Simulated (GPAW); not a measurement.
# The (100) face of bcc Ta (8-atom slab): surface electronic structure

Aim: the bands that angle-resolved photoemission would see on the (100) face of bcc Ta (8-atom slab), and the vacuum level. Spin–orbit coupling is left out of the bands unless a step names it.

Program: GPAW 26.7.0. Level of theory: DFT, PBEsol, PAW datasets of GPAW, plane waves, scalar-relativistic. Results are calculated unless marked as measured.

## Step 1: Set-up

Symmetry: Im-3m, No. 229, cubic system. Conventional cell: a = 3.303 Å, b = 3.303 Å, c = 3.303 Å, α = 90.00°, β = 90.00°, γ = 90.00°. Ta has 8 Ta at 2.86 Å nearest.

As a file:

```cif
data_structure
_symmetry_space_group_name_H-M 'P 1'
_symmetry_Int_Tables_number 1
_cell_length_a 2.8601
_cell_length_b 2.8601
_cell_length_c 2.8601
_cell_angle_alpha 109.471
_cell_angle_beta 109.471
_cell_angle_gamma 109.471
_cell_volume 18.01
loop_
_atom_site_label
_atom_site_type_symbol
_atom_site_fract_x
_atom_site_fract_y
_atom_site_fract_z
_atom_site_occupancy
Ta1 Ta 0.00000 0.00000 0.00000 1
```

## Step 2: The crystal that the slab is cut from

The crystal itself, as given and without relaxation, is the reference for what the surface changes.

File run.py:

```python
import json
import numpy as np
from ase import Atoms
from ase.parallel import paropen
from gpaw import GPAW, PW, FermiDirac, Mixer, MixerDif, setup_paths

setup_paths.insert(0, '.')
atoms = Atoms(['Ta'],
              cell=[[-1.65128, 1.65128, 1.65128], [1.65128, -1.65128, 1.65128], [1.65128, 1.65128, -1.65128]],
              scaled_positions=[[0.0, 0.0, 0.0]],
              pbc=(True, True, True))
params = dict(mode=PW(420),
              xc='PBEsol',
              kpts={'size': (10, 10, 10), 'gamma': True},
              occupations=FermiDirac(0.05),
              nbands=-4,
              maxiter=200,
              txt='gs.txt')
atoms.calc = calc = GPAW(**params)
atoms.get_potential_energy()
ef = calc.get_fermi_level()
nk, ns = len(calc.get_ibz_k_points()), calc.get_number_of_spins()
out = dict(free=atoms.get_potential_energy(force_consistent=True), ef=ef, nel=calc.get_number_of_electrons(), cell=atoms.cell[:], frac=atoms.get_scaled_positions(wrap=False),
           eig=[[calc.get_eigenvalues(k, s) for k in range(nk)] for s in range(ns)], forces=atoms.get_forces(apply_constraint=False))
with paropen('out.json', 'w') as f:
    json.dump(out, f, default=lambda a: a.tolist())
```

Launch:

```sh
$ gpaw-setup -f PBEsol Ta > setup.log
$ OMP_NUM_THREADS=1 mpirun -n 8 gpaw python run.py > run.log
```

Log:

```text
__  _  _
 | _ |_)|_||  |
 |__||  | ||/\| - 26.7.0

units:  Angstrom and eV
cores:  8
OpenMP: True

Versions:

Paths:

Git-hashes:

OMP_NUM_THREADS: 1

Environment variables:
  GPAW_CPUPY:          False
  GPAW_DEBUG:          False
  GPAW_MPI_BACKEND:    cgpaw
  GPAW_MPI_OPTIONS:    None
  GPAW_NO_C_EXTENSION: False
  GPAW_NO_GPU_MPI:     False
  GPAW_TRACE:          False
  GPAW_USE_GPUS:       False

Input parameters:
  mode=PW(ecut=420.0),
  kpts=MonkhorstPack(size=(10, 10, 10), gamma=True),
  maxiter=200,
  nbands=-4,
  occupations=Occupations(name='fermi-dirac', width=0.05, fixmagmom=False),
  xc=XC(name='PBEsol')

Diagonalizing LCAO Hamiltonian
Converting LCAO to pw mode

       Ta

Atoms  # Å, Bohr magnetons
|   | symbol |        x |        y |        z |    initial magnetic moments |
|---|--------|----------|----------|----------|-----------------------------|
| 0 |     Ta | 0.000000 | 0.000000 | 0.000000 | ( 0.0000,  0.0000,  0.0000) |

Unit cell  # Å
| periodic |         x |         y |         z |  lengths |     angles |
|----------|-----------|-----------|-----------|----------|------------|
|      yes | -1.651280 |  1.651280 |  1.651280 | 2.860101 | 109.471221 |
|      yes |  1.651280 | -1.651280 |  1.651280 | 2.860101 | 109.471221 |
|      yes |  1.651280 |  1.651280 | -1.651280 | 2.860101 | 109.471221 |

Number of symmetries: 48
Symmetry operations  # r_c * U_cc + t_c -> r_c
|    | kind |            matrix            |
|----|------|------------------------------|
|  0 |  σ   |  1, 1, 1,  0, 0,-1,  0,-1, 0 |
|  1 |  C4  |  1, 1, 1,  0, 0,-1, -1, 0, 0 |
|  2 |  C2  |  1, 1, 1,  0,-1, 0,  0, 0,-1 |
|  3 |  S6  |  1, 1, 1,  0,-1, 0, -1, 0, 0 |
|  4 |  S6  |  1, 1, 1, -1, 0, 0,  0, 0,-1 |
|  5 |  C4  |  1, 1, 1, -1, 0, 0,  0,-1, 0 |
|  6 |  E   |  1, 0, 0,  0, 1, 0,  0, 0, 1 |
|  7 |  σ   |  1, 0, 0,  0, 1, 0, -1,-1,-1 |
|  8 |  σ   |  1, 0, 0,  0, 0, 1,  0, 1, 0 |
|  9 |  C3  |  1, 0, 0,  0, 0, 1, -1,-1,-1 |
| 10 |  C3  |  1, 0, 0, -1,-1,-1,  0, 1, 0 |
| 11 |  σ   |  1, 0, 0, -1,-1,-1,  0, 0, 1 |
| 12 |  σ   |  0, 1, 0,  1, 0, 0,  0, 0, 1 |
| 13 |  C2  |  0, 1, 0,  1, 0, 0, -1,-1,-1 |
| 14 |  C3  |  0, 1, 0,  0, 0, 1,  1, 0, 0 |
| 15 |  S4  |  0, 1, 0,  0, 0, 1, -1,-1,-1 |
| 16 |  S4  |  0, 1, 0, -1,-1,-1,  1, 0, 0 |
| 17 |  C3  |  0, 1, 0, -1,-1,-1,  0, 0, 1 |
| 18 |  C3  |  0, 0, 1,  1, 0, 0,  0, 1, 0 |
| 19 |  S4  |  0, 0, 1,  1, 0, 0, -1,-1,-1 |
| 20 |  σ   |  0, 0, 1,  0, 1, 0,  1, 0, 0 |
| 21 |  C3  |  0, 0, 1,  0, 1, 0, -1,-1,-1 |
| 22 |  C2  |  0, 0, 1, -1,-1,-1,  1, 0, 0 |
| 23 |  S4  |  0, 0, 1, -1,-1,-1,  0, 1, 0 |
| 24 |  C4  |  0, 0,-1,  1, 1, 1,  0,-1, 0 |
| 25 |  σ   |  0, 0,-1,  1, 1, 1, -1, 0, 0 |
| 26 |  S6  |  0, 0,-1,  0,-1, 0,  1, 1, 1 |
| 27 |  C2  |  0, 0,-1,  0,-1, 0, -1, 0, 0 |
| 28 |  C4  |  0, 0,-1, -1, 0, 0,  1, 1, 1 |
| 29 |  S6  |  0, 0,-1, -1, 0, 0,  0,-1, 0 |
| 30 |  S6  |  0,-1, 0,  1, 1, 1,  0, 0,-1 |
| 31 |  C4  |  0,-1, 0,  1, 1, 1, -1, 0, 0 |
| 32 |  C4  |  0,-1, 0,  0, 0,-1,  1, 1, 1 |
| 33 |  S6  |  0,-1, 0,  0, 0,-1, -1, 0, 0 |
| 34 |  σ   |  0,-1, 0, -1, 0, 0,  1, 1, 1 |
| 35 |  C2  |  0,-1, 0, -1, 0, 0,  0, 0,-1 |
| 36 |  C2  | -1, 0, 0,  1, 1, 1,  0, 0,-1 |
| 37 |  S6  | -1, 0, 0,  1, 1, 1,  0,-1, 0 |
| 38 |  S6  | -1, 0, 0,  0, 0,-1,  1, 1, 1 |
| 39 |  C2  | -1, 0, 0,  0, 0,-1,  0,-1, 0 |
| 40 |  C2  | -1, 0, 0,  0,-1, 0,  1, 1, 1 |
| 41 |  i   | -1, 0, 0,  0,-1, 0,  0, 0,-1 |
| 42 |  S4  | -1,-1,-1,  1, 0, 0,  0, 1, 0 |
| 43 |  C3  | -1,-1,-1,  1, 0, 0,  0, 0, 1 |
| 44 |  C3  | -1,-1,-1,  0, 1, 0,  1, 0, 0 |
| 45 |  σ   | -1,-1,-1,  0, 1, 0,  0, 0, 1 |
| 46 |  S4  | -1,-1,-1,  0, 0, 1,  1, 0, 0 |
| 47 |  C2  | -1,-1,-1,  0, 0, 1,  0, 1, 0 |

BZ-sampling:
  Number of BZ points: 1000
  Number of IBZ points: 47

  Monkhorst-Pack size: [10, 10, 10]
  Monkhorst-Pack shift: [0.05, 0.05, 0.05]

K-points  # in reciprocal-cell coordinates
|     |                                coordinates |     weight |
|-----|--------------------------------------------|------------|
|   0 | (  0.00000000,   0.00000000,   0.00000000) | 0.00100000 |
|   1 | (  0.10000000,   0.00000000,   0.00000000) | 0.01200000 |
|   2 | (  0.10000000,   0.10000000,  -0.10000000) | 0.00600000 |
|   3 | (  0.20000000,   0.00000000,  -0.10000000) | 0.02400000 |
|   4 | (  0.20000000,   0.00000000,   0.00000000) | 0.01200000 |
|   5 | (  0.20000000,   0.10000000,  -0.10000000) | 0.02400000 |
|   6 | (  0.20000000,   0.20000000,  -0.20000000) | 0.00600000 |
|   7 | (  0.30000000,  -0.10000000,  -0.10000000) | 0.00800000 |
|   8 | (  0.30000000,   0.00000000,  -0.10000000) | 0.04800000 |
|   9 | (  0.30000000,   0.00000000,   0.00000000) | 0.01200000 |
| ... |                                            |            |
|  46 | (  0.50000000,   0.50000000,   0.50000000) | 0.00100000 |

Plane wave coefficients: 370
Cutoff: 420.0 eV

Spin-components: 1 (collinear spins)
Bands:           10
Projectors:      6
Spin-degeneracy: 2
Datatype:        complex128

  Storage: CPU
  Wave functions: 2_774_880 bytes (346_860 per core)
  Projectors: 4_439_808 bytes (554_976 per core)

Parallelization:
  kpt:    8
  domain: 1
  band:   1

Density:
  Valence electrons: 13.0
  Components: 1
  Grid points: [14 14 14]
  Charge: 0.0  # |e|

Potential:
  Grid points: [14 14 14]

species:
  Ta:
    name:    Tantalum
    Z:       73.0
    valence: 13
    core:    60
    charge:  0.0  # [|e|]
    compensation charges:
      type: gauss
      rc: 0.42  # [Å]
      lmax: 2
    cutoffs:
      filter: 2.36  # [Å]
      core: 3.45  # [Å]
    projectors
    | kind |    occ | energy [eV] | rcut [Å] |
    |------|--------|-------------|----------|
    |   5s |  2.000 |     -72.818 |    1.365 |
    |   6s |  2.000 |      -5.457 |    1.365 |
    |   5p |  6.000 |     -39.444 |    1.349 |
    |   6p |  0.000 |      -1.369 |    1.349 |
    |   5d |  3.000 |      -3.632 |    1.307 |
    |    d |        |      23.579 |    1.307 |

    Using partial waves for Ta as LCAO basis

Reference energy: -424046.140309  # eV

eigensolver:
  PPCG
  Converge bands: occupied
  niter=2

density mixing:
  MSR1-Mixer
  Pratt-step length: 0.05
  Maximum mixing coefficient: 0.75
  Old densities: 10
  SVD Regularization: 0.005
  Good broyden scale: 1.0
  Trust region scale: 1.0
  Backstep threshold: 4.0
  History deletion threshold: 6.0
  Fourier metric: weight=20.0, sigma=0.015

occupation numbers:
  Fermi-Dirac:
    width: 0.0500  # eV

poisson solver:
  ecut: 3360.0  # eV

xc functional:
  name: PBEsol with 2 nearest neighbor stencil

Initialization done in: 1.247 s

convergence criteria:
- Maximum [total energy] change in last 3 cyles: 0.0005 eV / valence electron
- Maximum integral of absolute [dens]ity change: 0.0001 electrons / valence electron
- Maximum integral of absolute [eigenst]ate change: 4e-08 eV^2 / valence electron
maximum number of iterations: 200

SCF iterations
|iter     |     time |      energy | eigst |  dens |
|---------|----------|-------------|-------|-------|
|iter:   1|       0s |  -10.749998 | -0.01 |       |
|iter:   2|       0s |  -10.723163 | -2.58 | -1.28 |
|iter:   3|       0s |  -10.577569 | -1.21 | -1.31 |
|iter:   4|       0s |  -10.581760 | -3.10 | -2.04 |
|iter:   5|       0s |  -10.583243c| -4.01 | -2.37 |
|iter:   6|       0s |  -10.583245c| -6.17 | -3.98 |
|iter:   7|       0s |  -10.583246c| -7.57c| -4.27c|

Converged in 7 steps
SCF loop duration: 0.680 s (0.097 s/step)
Energy contributions relative to reference atoms: (reference = -424046.140309)

Energy contributions:
  Kinetic:           6.993571
  Coulomb:          -7.601199
  Zero:             -0.272645
  External:          0.000000
  Xc:               -9.698426
  Entropy:          -0.009095
  Spinorbit:         0.000000
  ----------------------------
  Free energy:     -10.587794
  Extrapolated:    -10.583246

dipole moment: (-5.939584, -5.939584, -5.939584)  # |e|*Ang

Fermi level: 11.657
Eigenvalues  # (at kpt = [0.000, 0.000, 0.000])
| band index |      eig [eV] | occ [0-2] |
|------------|---------------|-----------|
|          0 |       -55.311 |     2.000 |
|          1 |       -21.452 |     2.000 |
|          2 |       -21.452 |     2.000 |
|          3 |       -21.452 |     2.000 |
|          4 |         3.777 |     2.000 |
|          5 |        12.354 |     0.000 |
|          6 |        12.354 |     0.000 |
|          7 |        12.354 |     0.000 |
|          8 |        15.595 |     0.000 |
|          9 |        15.595 |     0.000 |

No gap
No difference between direct/indirect transitions

Forces  # eV/Ang
|        x |       y |       z |
|----------|---------|---------|
| -0.00000 | 0.00000 | 0.00000 |  # Ta   0

Force computation time: 0.005  # s
```

Elapsed: 3.7 s, on 8 MPI ranks of Arm Neoverse V1, shared host; 29 s of CPU time.

Numbers from this step:

```
free energy  : -10.59 eV
Fermi energy : 11.66 eV
```

[end of part 1 of 4]

[Logs are printed without paths, hosts, clocks, repeated set-up lines and the standing remarks that a program may print on its own settings, such as how far it seeks lower states.]

[Hosts, paths, dates, database ids (printed as entryN), source tags and the programs' standing remarks are cut or masked in the printed files.]

[Maps of the electrostatic potential energy from the unnamed code leave out the sawtooth potential of an applied field or a dipole correction, so their vacuum need not be flat; work functions include it.]
